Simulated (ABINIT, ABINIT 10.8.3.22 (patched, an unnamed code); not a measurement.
**Converging GW for RbBH4 (F-43m) in ABINIT**

Wanted: a converged G0W0 gap of RbBH4 (F-43m), or an estimate of the limit.

Calculated with ABINIT 10.8.3.22 (patched build); PBEsol and many-body steps on it, plane waves.

### Step 1. The starting structure

The structure is cubic, space group F-43m (No. 216). The conventional cell has a = 6.906 Å, b = 6.906 Å, c = 6.906 Å, α = 90.00°, β = 90.00°, γ = 90.00°. Nearest to Rb lie 12 H at 2.92 Å and 6 B at 3.45 Å. B has 4 H at 1.23 Å and 6 Rb at 3.45 Å nearest. Nearest to H lie 1 B at 1.23 Å and 6 H at 2.00 to 2.88 Å and 3 Rb at 2.92 Å. Farther neighbours are not listed.

The cell and positions are those that the Materials Project relaxed with its own functionals (PBE, PBE+U or r2SCAN), kept fixed.

### Step 2. Empty states on the mesh, 2×2×2 mesh, 155 bands

This step: ABINIT 10.8.3.22 (patched build); DFT, PBEsol, plane waves, norm-conserving pseudopotentials.

The sums over transitions need many empty states on a uniform mesh; this step solves for them.

run.abi

```
acell 3*1.0 Angstrom
rprim 
  -0.000000000000 3.453240220000 3.453240220000
  3.453240220000 -0.000000000000 3.453240220000
  3.453240220000 3.453240220000 -0.000000000000
ntypat 3
znucl 37 5 1
natom 6
typat 1 2 3 3 3 3
xred 
  0.000000000000 0.000000000000 0.000000000000
  0.500000000000 0.500000000000 0.500000000000
  0.602415200000 0.602415200000 0.602415200000
  0.192754400000 0.602415200000 0.602415200000
  0.602415200000 0.602415200000 0.192754400000
  0.602415200000 0.192754400000 0.602415200000
pp_dirpath "pseudos"
pseudos "Rb.upf, B.upf, H.upf"
ecut 34
ngkpt 2 2 2
nshiftk 1
shiftk 0 0 0
kptopt 1
chksymbreak 0
iscf -2
irdden 1
istwfk *1
nband 155
nbdbuf 14
tolwfr 1e-09
nstep 60
prtvol 0
indata_prefix "in"
outdata_prefix "out"
tmpdata_prefix "tmp"
```

The run is started by

```sh
$ abinit run.abi > log
```

Numbers of over 12 decimals in the logs are rounded to 6 here.

Output:

```text
.Version 10.8.3.22 of ABINIT. v10.8.2 released Aug 2026.

 Symmetries : space group F-4 3 m (#216); Bravais cF (face-center cubic)
[... echo of the input left out ...]
== DATASET  1 ==================================================================
-   mpi_nproc: 1, omp_nthreads: -1 (-1 if OMP is not activated)

--- !DatasetInfo
iteration_state: {dtset: 1, }
dimensions: {natom: 6, nkpt: 3, mband: 155, nsppol: 1, nspinor: 1, nspden: 1, mpw: 5290, }
cutoff_energies: {ecut:  34.0, pawecutdg:  -1.0, }
[...]
2.60543    2.60543    2.60543    2.63173    2.63173    2.66715    2.72237    2.74942
   2.74942    2.74942    2.78627    2.78627    2.78628    2.86536    2.88851    2.89042
   2.89142    2.89252    2.89649
 prteigrs : prtvol=0 or 1, do not print more k-points.

== END DATASET(S) ==============================================================
================================================================================

 -outvars: echo values of variables after computation  --------
            nband         155
             nkpt           3
          spgroup         216
 [... the other variables as echoed above ...]

 Calculation completed.
```

It took 89 s on 1 MPI rank of Arm Neoverse V1, shared host; peak memory 0.12 GiB.

Numbers from this step:

```
gap                                                           : 5.909 eV
k of the valence top                                          : 0, 0, 0
k of the conduction bottom                                    : 0.5, 0.5, 0
least direct gap                                              : 6.018 eV
k points computed                                             : 3
lowest point of the top converged band, above the valence top : 74.3886 eV
```

On this mesh the gap is 5.909 eV.

The density comes from a self-consistent run that is not shown.

### Step 3. Screening, 2×2×2 mesh, 24 bands, screening to 62.6 eV

The RPA dielectric matrix is built and inverted for each q.

This step: RPA screening on PBEsol, plane waves, norm-conserving pseudopotentials.

Edit run.abi of step 2 so:

```diff
@@ -24,10 +24,11 @@
 chksymbreak 0
-iscf -2
-irdden 1
 istwfk *1
-nband 155
-nbdbuf 14
-tolwfr 1e-09
-nstep 60
-prtvol 0
+occopt 1
+irdwfk 1
+optdriver 3
+nband 24
+ecuteps 2.3
+inclvkb 2
+awtr 1
+symchi 1
 indata_prefix "in"
```

The run is started by

```sh
$ abinit run.abi > log
```

Output:

```text
.Version 10.8.3.22 of ABINIT. v10.8.2 released Aug 2026.

 Symmetries : space group F-4 3 m (#216); Bravais cF (face-center cubic)
[... echo of the input left out ...]
== DATASET  1 ==================================================================
-   mpi_nproc: 1, omp_nthreads: -1 (-1 if OMP is not activated)

--- !DatasetInfo
iteration_state: {dtset: 1, }
dimensions: {natom: 6, nkpt: 3, mband: 24, nsppol: 1, nspinor: 1, nspden: 1, mpw: 5290, }
cutoff_energies: {ecut:  34.0, pawecutdg:  -1.0, }
electrons: {nelect:   1.60000000E+01, charge:   0.00000000E+00, occopt:   1.00000000E+00, tsmear:   1.00000000E-02, }

 SCREENING: Calculation of the susceptibility and dielectric matrices

 Based on a program developped by R.W. Godby, V. Olevano, G. Onida, and L. Reining.
 Incorporated in ABINIT by V. Olevano, G.-M. Rignanese, and M. Torrent.
.Using double precision arithmetic ; gwpc =  8

[... cell and pseudopotentials left out ...]
--------------------------------------------------------------------------------

 ==== K-mesh for the wavefunctions ====
 Number of points in the irreducible wedge :     3
[... list of points left out ...]
 Together with 24 symmetry operations and time-reversal symmetry
 yields     8 points in the full Brillouin Zone.

 ==== Q-mesh for the screening function ====
 Number of points in the irreducible wedge :     3
[... list of points left out ...]
 Together with 24 symmetry operations and time-reversal symmetry
 yields     8 points in the full Brillouin Zone.

 setmesh: FFT mesh size selected  =    32x   32x   32
          total number of points  =        32768

 vcoul_init : cutoff-mode = AUXILIARY_FUNCTION
 q-points for optical limit:   1
     1)      0.000010    0.000020    0.000030

- screening: taking advantage of time-reversal symmetry
- Maximum band index for partially occupied states nbvw = 8
- Remaining bands to be divided among processors   nbcw = 16
- Number of bands treated by each node ~16

 Number of electrons calculated from density =   16.0000; Expected =   16.0000
 average of density, n =  0.028788
 r_s =    2.0241
 omega_plasma =   16.3667 [eV]

 calculating chi0 at frequencies [eV] :
  1    0.000000E+00    0.000000E+00
  2    0.000000E+00    1.636674E+01

--------------------------------------------------------------------------------
  q-point number  1        q = ( 0.000000, 0.000000, 0.000000) [r.l.u.]
--------------------------------------------------------------------------------
[... chi0 elements left out ...]
 For q-point:  0.000010 0.000020 0.000030
  dielectric constant =   2.3311
  dielectric constant without local fields =   2.6396

  Average fulfillment of the sum rule on Im[epsilon] for q-point    1 :     34.32  [%]
[... wings left out ...]
  q-point number  2        q = ( 0.500000, 0.000000, 0.000000) [r.l.u.]
--------------------------------------------------------------------------------
[... chi0 elements left out ...]
  Average fulfillment of the sum rule on Im[epsilon] for q-point    2 :     52.18  [%]

 [... 1 further q-points ...]
```

The job ended after 4 s (1 MPI rank; peak memory 0.14 GiB).

This step gave:

| Property | Result |
| --- | --- |
| ε∞ with local fields, on this mesh, along the program's q direction | 2.331 |
| the same without local fields | 2.640 |
| plasma frequency | 16.37 eV |
| plane waves in the screening matrix | 89 |

Local fields lower ε∞ by 12 %. On a Γ-centred mesh this coarse the value itself is usually too large, while a short band sum pulls it down.

### Step 4. 24 bands, 62.6 eV

The self-energy is evaluated for the states that the input lists, and the levels follow from it, in one-shot runs by the linearised quasiparticle equation.

This step: G0W0 on PBEsol, plane waves, norm-conserving pseudopotentials.

Edit run.abi of step 3 so:

```diff
@@ -27,8 +27,17 @@
 irdwfk 1
-optdriver 3
+optdriver 4
 nband 24
+gwcalctyp 0
+ecutsigx 34
+symsigma 1
+nkptgw 2
+kptgw 
+  0.0000000000 0.0000000000 0.0000000000
+  0.5000000000 0.5000000000 0.0000000000
+bdgw 
+  6 12
+  7 10
 ecuteps 2.3
-inclvkb 2
-awtr 1
-symchi 1
+irdscr 1
+ppmodel 1
 indata_prefix "in"
```

The run is started by

```sh
$ abinit run.abi > log
```

Output:

```text
.Version 10.8.3.22 of ABINIT. v10.8.2 released Aug 2026.

 Symmetries : space group F-4 3 m (#216); Bravais cF (face-center cubic)
[... echo of the input left out ...]
== DATASET  1 ==================================================================
-   mpi_nproc: 1, omp_nthreads: -1 (-1 if OMP is not activated)

--- !DatasetInfo
iteration_state: {dtset: 1, }
dimensions: {natom: 6, nkpt: 3, mband: 24, nsppol: 1, nspinor: 1, nspden: 1, mpw: 5290, }
cutoff_energies: {ecut:  34.0, pawecutdg:  -1.0, }
electrons: {nelect:   1.60000000E+01, charge:   0.00000000E+00, occopt:   1.00000000E+00, tsmear:   1.00000000E-02, }

 SIGMA: Calculation of the GW corrections

 Based on a program developped by R.W. Godby, V. Olevano, G. Onida, and L. Reining.
 Incorporated in ABINIT by V. Olevano, G.-M. Rignanese, and M. Torrent.
.Using double precision arithmetic ; gwpc =  8

[... cell and pseudopotentials left out ...]
--------------------------------------------------------------------------------

 ==== K-mesh for the wavefunctions ====
 Number of points in the irreducible wedge :     3
[... list of points left out ...]
 Together with 24 symmetry operations and time-reversal symmetry
 yields     8 points in the full Brillouin Zone.

 ==== Q-mesh for screening function ====
 Number of points in the irreducible wedge :     3
[... list of points left out ...]
 Together with 24 symmetry operations and time-reversal symmetry
 yields     8 points in the full Brillouin Zone.

 vcoul_init : cutoff-mode = AUXILIARY_FUNCTION
 q-points for optical limit:   1
     1)      0.000010    0.000020    0.000030
 setmesh: FFT mesh size selected  =    50x   50x   50
          total number of points  =       125000

 Number of electrons calculated from density =   16.0000; Expected =   16.0000
 average of density, n =  0.028788
 r_s =    2.0241
 omega_plasma =   16.3667 [eV]

 === KS Band Gaps ===
  >>>> For spin  1
   Minimum direct gap =   6.0181 [eV], located at k-point      :   0.5000  0.5000  0.0000
   Fundamental gap    =   5.9086 [eV], Top of valence bands at :   0.0000  0.0000  0.0000
                                       Bottom of conduction at :   0.5000  0.5000  0.0000
 SIGMA fundamental parameters:
 PLASMON POLE MODEL  1
 number of plane-waves for SigmaX                 5209
 number of plane-waves for SigmaC and W             89
 number of plane-waves for wavefunctions          5209
 number of bands                                    24
 number of independent spin polarizations            1
 number of spinorial components                      1
 number of k-points in IBZ                           3
 number of q-points in IBZ                           3
 number of symmetry operations                      24
 number of k-points in BZ                            8
 number of q-points in BZ                            8
 number of frequencies for dSigma/dE                 9
 frequency step for dSigma/dE [eV]                0.25
 number of omega for Sigma on real axis              0
 max omega for Sigma on real axis  [eV]           0.00
 zcut for avoiding poles [eV]                     0.10

 EPSILON^-1 parameters (SCR file):
 dimension of the eps^-1 matrix on file             89
 dimension of the eps^-1 matrix used                89
 number of plane-waves for wavefunctions          5209
 number of bands                                    24
 number of q-points in IBZ                           3
 number of frequencies                               2
 number of real frequencies                          1
 number of imag frequencies                          1

 matrix elements of self-energy operator (all in [eV])

 Perturbative Calculation

--- !SelfEnergy_ee
iteration_state: {dtset: 1, }
kpoint     : [   0.000,    0.000,    0.000, ]
spin       : 1
KS_gap     :    6.167
QP_gap     :    8.973
Delta_QP_KS:    2.806
data: !SigmaeeData |
     Band     E0 <VxcDFT>   SigX SigC(E0)      Z dSigC/dE  Sig(E)    E-E0       E
        6  -2.776 -12.269 -16.117   2.602   0.824  -0.213 -13.296  -1.027  -3.803
        7  -2.776 -12.269 -16.117   2.602   0.824  -0.213 -13.296  -1.027  -3.803
        8  -2.776 -12.269 -16.117   2.602   0.824  -0.213 -13.296  -1.027  -3.803
        9   3.392  -7.687  -3.475  -2.168   0.870  -0.149  -5.908   1.779   5.171
       10   4.738  -7.771  -3.324  -1.957   0.881  -0.135  -5.576   2.195   6.933
       11   4.738  -7.771  -3.324  -1.957   0.881  -0.135  -5.576   2.195   6.933
       12   4.738  -7.771  -3.324  -1.957   0.881  -0.135  -5.576   2.195   6.933

--- !SelfEnergy_ee
iteration_state: {dtset: 1, }
kpoint     : [   0.500,    0.500,    0.000, ]
spin       : 1
KS_gap     :    6.018
QP_gap     :    8.773
Delta_QP_KS:    2.755
data: !SigmaeeData |
     Band     E0 <VxcDFT>   SigX SigC(E0)      Z dSigC/dE  Sig(E)    E-E0       E
        7  -2.885 -12.215 -16.036   2.566   0.825  -0.212 -13.251  -1.036  -3.921
        8  -2.885 -12.215 -16.036   2.566   0.825  -0.212 -13.251  -1.036  -3.921
        9   3.133  -6.780  -2.852  -1.980   0.883  -0.133  -5.061   1.719   4.853
       10   5.481  -7.575  -3.010  -2.186   0.879  -0.138  -5.485   2.090   7.571

== END DATASET(S) ==============================================================
================================================================================

 -outvars: echo values of variables after computation  --------
           etotal      0.0000000000E+00
            nband          24
             nkpt           3
          spgroup         216
 [... the other variables as echoed above ...]

 Calculation completed.
```

The job ended after 3.9 s (1 MPI rank; peak memory 0.16 GiB).

Numbers from this step:

| Quantity | Value |
| --- | --- |
| G0W0 gap on the points computed | 8.656 eV |
| starting gap on the mesh | 5.909 eV |
| k of the valence top | 0, 0, 0 |
| k of the conduction bottom | 0.5, 0.5, 0 |
| Z at the valence top | 0.824 |
| Z at the conduction bottom | 0.883 |
| least direct G0W0 gap on the computed points | 8.774 eV |

The gap on the mesh goes from 5.91 eV to 8.66 eV, a correction of +2.75 eV.

### Step 5. Screening, 2×2×2 mesh, 62 bands, screening to 114.3 eV

This step: RPA screening on PBEsol, plane waves, norm-conserving pseudopotentials.

Edit run.abi of step 4 so:

```diff
@@ -27,17 +27,8 @@
 irdwfk 1
-optdriver 4
-nband 24
-gwcalctyp 0
-ecutsigx 34
-symsigma 1
-nkptgw 2
-kptgw 
-  0.0000000000 0.0000000000 0.0000000000
-  0.5000000000 0.5000000000 0.0000000000
-bdgw 
-  6 12
-  7 10
-ecuteps 2.3
-irdscr 1
-ppmodel 1
+optdriver 3
+nband 62
+ecuteps 4.2
+inclvkb 2
+awtr 1
+symchi 1
 indata_prefix "in"
```

The run is started by

```sh
$ abinit run.abi > log
```

Output:

```text
.Version 10.8.3.22 of ABINIT. v10.8.2 released Aug 2026.

 Symmetries : space group F-4 3 m (#216); Bravais cF (face-center cubic)
[... echo of the input left out ...]
== DATASET  1 ==================================================================
-   mpi_nproc: 1, omp_nthreads: -1 (-1 if OMP is not activated)

--- !DatasetInfo
iteration_state: {dtset: 1, }
dimensions: {natom: 6, nkpt: 3, mband: 62, nsppol: 1, nspinor: 1, nspden: 1, mpw: 5290, }
cutoff_energies: {ecut:  34.0, pawecutdg:  -1.0, }
electrons: {nelect:   1.60000000E+01, charge:   0.00000000E+00, occopt:   1.00000000E+00, tsmear:   1.00000000E-02, }

 SCREENING: Calculation of the susceptibility and dielectric matrices

 Based on a program developped by R.W. Godby, V. Olevano, G. Onida, and L. Reining.
 Incorporated in ABINIT by V. Olevano, G.-M. Rignanese, and M. Torrent.
.Using double precision arithmetic ; gwpc =  8

[... cell and pseudopotentials left out ...]
--------------------------------------------------------------------------------

 ==== K-mesh for the wavefunctions ====
 Number of points in the irreducible wedge :     3
[... list of points left out ...]
 Together with 24 symmetry operations and time-reversal symmetry
 yields     8 points in the full Brillouin Zone.

 ==== Q-mesh for the screening function ====
 Number of points in the irreducible wedge :     3
[... list of points left out ...]
 Together with 24 symmetry operations and time-reversal symmetry
 yields     8 points in the full Brillouin Zone.

 setmesh: FFT mesh size selected  =    36x   36x   36
          total number of points  =        46656

 vcoul_init : cutoff-mode = AUXILIARY_FUNCTION
 q-points for optical limit:   1
     1)      0.000010    0.000020    0.000030

- screening: taking advantage of time-reversal symmetry
- Maximum band index for partially occupied states nbvw = 8
- Remaining bands to be divided among processors   nbcw = 54
- Number of bands treated by each node ~54

 Number of electrons calculated from density =   16.0000; Expected =   16.0000
 average of density, n =  0.028788
 r_s =    2.0241
 omega_plasma =   16.3667 [eV]

 calculating chi0 at frequencies [eV] :
  1    0.000000E+00    0.000000E+00
  2    0.000000E+00    1.636674E+01

--------------------------------------------------------------------------------
  q-point number  1        q = ( 0.000000, 0.000000, 0.000000) [r.l.u.]
--------------------------------------------------------------------------------
[... chi0 elements left out ...]
 For q-point:  0.000010 0.000020 0.000030
  dielectric constant =   2.3298
  dielectric constant without local fields =   2.6839

  Average fulfillment of the sum rule on Im[epsilon] for q-point    1 :     68.38  [%]
[... wings left out ...]
  q-point number  2        q = ( 0.500000, 0.000000, 0.000000) [r.l.u.]
--------------------------------------------------------------------------------
[... chi0 elements left out ...]
  Average fulfillment of the sum rule on Im[epsilon] for q-point    2 :     77.72  [%]

 [... 1 further q-points ...]
```

It took 8.6 s on 1 MPI rank; peak memory 0.25 GiB.

This step gave:

```yaml
eps_infinity_with_local_fields_on_this_mesh_along_the_program_s_q_direction: 2.330
the_same_without_local_fields: 2.684
plasma_frequency: 16.37 eV
plane_waves_in_the_screening_matrix: 259
```

(Part 1 of 2 ends here.)

[Paths, hosts, dates, memory and timing lines, banners, echoed tables and standing remarks are left out of the program output.]

[Logs are printed without paths, hosts, clocks, repeated set-up lines and the standing remarks that a program may print on its own settings, such as how far it seeks lower states.]

[Runs of the session that timed out or met a known fault of the program may be left out.]

[Hosts, paths, dates, database ids (printed as entryN), source tags and the programs' standing remarks are cut or masked in the printed files.]

[G0W0 gaps are taken among the corrected bands and points alone; a level outside them can change the order at an edge.]

[Where the unnamed code stands beside ABINIT at settings called matched, ABINIT's density can come from a denser mesh and the files from another edition; pairs whose starting gaps differed by over 0.03 eV were left out, so agreement reads better than it is.]
